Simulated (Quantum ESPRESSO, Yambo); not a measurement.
# Excitons of WO3 (P4/nmm): kernels and approximations, part 2 of 2

Wanted: excitons and ε₂ of WO3 (P4/nmm), with cost.

Quantum ESPRESSO 7.5 and Yambo 5.3.0; PBEsol and many-body steps on it, plane waves. Known limits of the many-body steps: not at the basis limit; no spin-orbit coupling; coarse k mesh; bindings not settled in the k mesh.

So far. Step 17 (Empty states on the mesh, 4×4×6 mesh, 73 bands): On this mesh the gap is 0.586 eV.

The database entry behind the starting cell lists a temperature of 1200 K, so it need not match the best structure at ambient conditions.

## (18) Conversion and set-up

This step: Yambo 5.3.0; conversion and set-up on PBEsol, plane waves, norm-conserving pseudopotentials.

On the command line:

```
> (cd o/x.save; p2y > p2y.log; mv SAVE ../..); yambo > setup.log
```

## (19) k mesh (4×4×6)

This step: Bethe-Salpeter equation on PBEsol with a scissors shift, plane waves, norm-conserving pseudopotentials.

Contents of bse15.in:

```
optics
bss
bse
em1s
dipoles
rim_cut
RandQpts= 1000000
RandGvec= 1 RL
Chimod= "HARTREE"
BSKmod= "SEX"
BSEmod= "resonant"
BSSmod= "d"
BSENGexx= 30 Ry
BSENGBlk= 4 Ry
% BSEQptR
 1 | 1 |
%
% BSEBands
 23 | 38 |
%
% BEnRange
 0 | 5 | eV
%
% BDmRange
 0.1 | 0.1 | eV
%
BEnSteps= 101
% BLongDir
 1 | 0 | 0 |
%
% BndsRnXs
 1 | 73 |
%
NGsBlkXs= 4 Ry
% LongDrXs
 1 | 1 | 1 |
%
% KfnQP_E
 1.128 | 1.0 | 1.0 |
%
WRbsWF
```

On the command line:

```
> OMP_NUM_THREADS=1 mpirun -n 4 yambo -F bse15.in -J bse15 -C bse15 > bse15.log
```

This step gave:

- transitions in the window: 5760
- direct gap of the transition levels: 1.722 eV
- lowest state: 1.289 eV
- first strong exciton (over a fiftieth of the strongest listed): 1.773 eV
- binding of the lowest state below the direct gap: 0.4324 eV
- Coulomb term of one mesh cell: 0.2499 eV

The binding is 1.7 times the screened Coulomb term of one mesh cell (0.25 eV), so it is not shown settled.

The lowest state lies at 1.289 eV, 0.432 eV under the direct gap.

Field along x; broadening 0.1 eV; transition window only. Limits: finite bands, cutoff and mesh; no spin-orbit coupling; exciton not shown settled in the k mesh. Table of ε₂ by photon energy; read off at these points:

```tsv
photon energy (eV)	BSE	no electron-hole interaction
0.00	0.0850	0.0570
0.15	0.0943	0.0620
0.25	0.101	0.0658
0.40	0.114	0.0722
0.55	0.129	0.0797
0.70	0.148	0.0886
0.80	0.163	0.0954
0.95	0.192	0.108
1.10	0.230	0.123
1.20	0.264	0.135
1.35	0.335	0.157
1.50	0.456	0.188
1.60	0.608	0.215
1.75	1.17	0.276
1.90	1.25	0.401
2.05	2.10	0.628
2.15	3.06	0.669
2.30	7.54	1.14
2.45	26.3	1.39
2.55	15.8	2.00
2.70	4.59	5.03
2.85	2.40	18.9
2.95	2.05	15.3
3.10	1.94	4.21
3.25	2.39	2.14
3.40	3.54	1.72
3.50	5.94	1.74
3.65	17.7	1.81
3.70	18.5	2.00
3.80	17.2	3.13
3.90	11.0	5.38
4.05	5.51	12.0
4.20	6.67	12.7
4.30	8.97	7.21
4.45	6.95	4.51
4.60	8.53	4.94
4.75	8.58	4.65
4.85	7.37	5.32
5.00	7.27	9.12
```

The window of bands is narrower than in the first exciton run, so this row is not like for like with it.

The program warns that the window of bands cuts a degenerate level, which breaks the symmetry of states and spectrum.

## (20) The runs together

```tsv
run	mesh	transitions	broadening (eV)	direct gap (eV)	lowest state (eV)	binding (eV)	mesh cell's term (eV)	tallest peak (eV)	height
excitons	2×2×4	2048	0.1	1.722	1.036	0.685	0.272	2.20	87.3
levels from G0W0	2×2×4	1056	0.1	1.721	1.038	0.684	0.272	2.30	84.1
triplet (no exchange term)	2×2×4	1056	0.1	1.722	1.011	0.711	0.272	-	-
field along z	2×2×4	2048	0.1	1.722	-	-	-	6.00	8.73
beyond Tamm-Dancoff	2×2×4	1056	0.1	1.722	1.037	0.685	0.272	2.20	83.7
finite momentum (q 2)	2×2×4	960	0.1	-	1.038	-	-	-	-
finite momentum (q 3)	2×2×4	960	0.1	-	1.038	-	-	4.75	1.52
RPA with local fields (no direct term)	2×2×4	2048	0.1	1.722	-	-	-	2.95	75.8
k mesh (4×4×4)	4×4×4	7680	0.1	1.722	-	-	-	2.50	25.2
k mesh (4×4×6)	4×4×6	5760	0.1	1.722	1.289	0.432	0.250	2.45	26.3
```

## (21) Results

| Item | Value |
| --- | --- |
| excitons | lowest state 1.036 eV |
| levels from G0W0 | lowest state 1.038 eV |
| triplet (no exchange term) | lowest state 1.011 eV |
| field along z | tallest peak 6.0 eV |
| beyond Tamm-Dancoff | lowest state 1.037 eV |
| finite momentum (q 2) | lowest state 1.038 eV (not settled in the k mesh) |
| finite momentum (q 3) | lowest state 1.038 eV (not settled in the k mesh) |
| RPA with local fields (no direct term) | tallest peak 3.0 eV |
| k mesh (4×4×4) | tallest peak 2.5 eV |
| k mesh (4×4×6) | lowest state 1.289 eV (not settled in the k mesh) |

In words: On the 2×2×4 mesh the lowest exciton lies at 1.036 eV, 0.685 eV below the direct gap; one cell of the mesh carries a screened Coulomb term of 0.27 eV by a cubic estimate, rough for this lattice, so this binding is not shown settled. That state is dark or weak; the first strong one lies at 1.702 eV. Bindings below are those of the lowest state. Levels from G0W0, against «excitons (2×2×4)»: the lowest state stays within 0.01 eV (keys changed: BSEBands, BEnRange, KfnQP_E, BEnSteps and the band window). Triplet (no exchange term), against «excitons (2×2×4)»: the lowest state moves by −0.026 eV (keys changed: BSEBands, BSENGexx, BEnRange, BEnSteps and the band window). Triplets are dark. Field along z, against «excitons (2×2×4)»: the tallest peak goes from 2.20 eV to 6.00 eV (keys changed: BSSmod, BSHayTrs and BLongDir). Beyond Tamm-Dancoff, against «excitons (2×2×4)»: the lowest state stays within 0.01 eV (keys changed: BSEBands, BSEmod, BEnRange, BEnSteps and the band window). Finite momentum (q 2), against «excitons (2×2×4)»: the lowest state stays within 0.01 eV (keys changed: BSEBands, BSEQptR, BEnRange, BEnSteps and the band window). Finite momentum (q 3), against «excitons (2×2×4)»: the lowest state stays within 0.01 eV (keys changed: BSEBands, BSEQptR, BEnRange, BEnSteps and the band window). RPA with local fields (no direct term), against «excitons (2×2×4)»: the tallest peak goes from 2.20 eV to 2.95 eV (keys changed: BSKmod, BSSmod and BSHayTrs). k mesh (4×4×4), against «excitons (2×2×4)»: the tallest peak goes from 2.20 eV to 2.50 eV (keys changed: BndsRnXs, NGsBlkXs, BSEBands, BSENGBlk, BSSmod, BEnRange, BSHayTrs, BEnSteps, the mesh and the band window). k mesh (4×4×6), against «k mesh (4×4×4)»: the tallest peak goes from 2.50 eV to 2.45 eV (keys changed: BSEBands, BSSmod, BEnRange, BSHayTrs, BEnSteps, the mesh and the band window). A rigid shift treats all transitions alike. In the G0W0 table the openings from the upper filled bands to the empty bands at the same k run from +1.13 to +1.93 eV (median +1.39), where the shift is +1.13 eV, so peaks stand off by such differences. Lines within a few meV of each other can be one level split by numerical noise, or distinct levels. Screening is static and electronic alone, and only transitions inside the band window count. The 2×2×4 mesh is coarse for this cell, which bears on the long-range parts of exchange and screening. The many-body steps are scalar-relativistic: spin-orbit coupling is not in them.

[Paths, hosts, dates, memory and timing lines, banners, echoed tables and standing remarks are left out of the program output.]

[Logs are printed without paths, hosts, clocks, repeated set-up lines and the standing remarks that a program may print on its own settings, such as how far it seeks lower states.]

[Runs of the session that timed out or met a known fault of the program may be left out.]

[Hosts, paths, dates, database ids (printed as entryN), source tags and the programs' standing remarks are cut or masked in the printed files.]
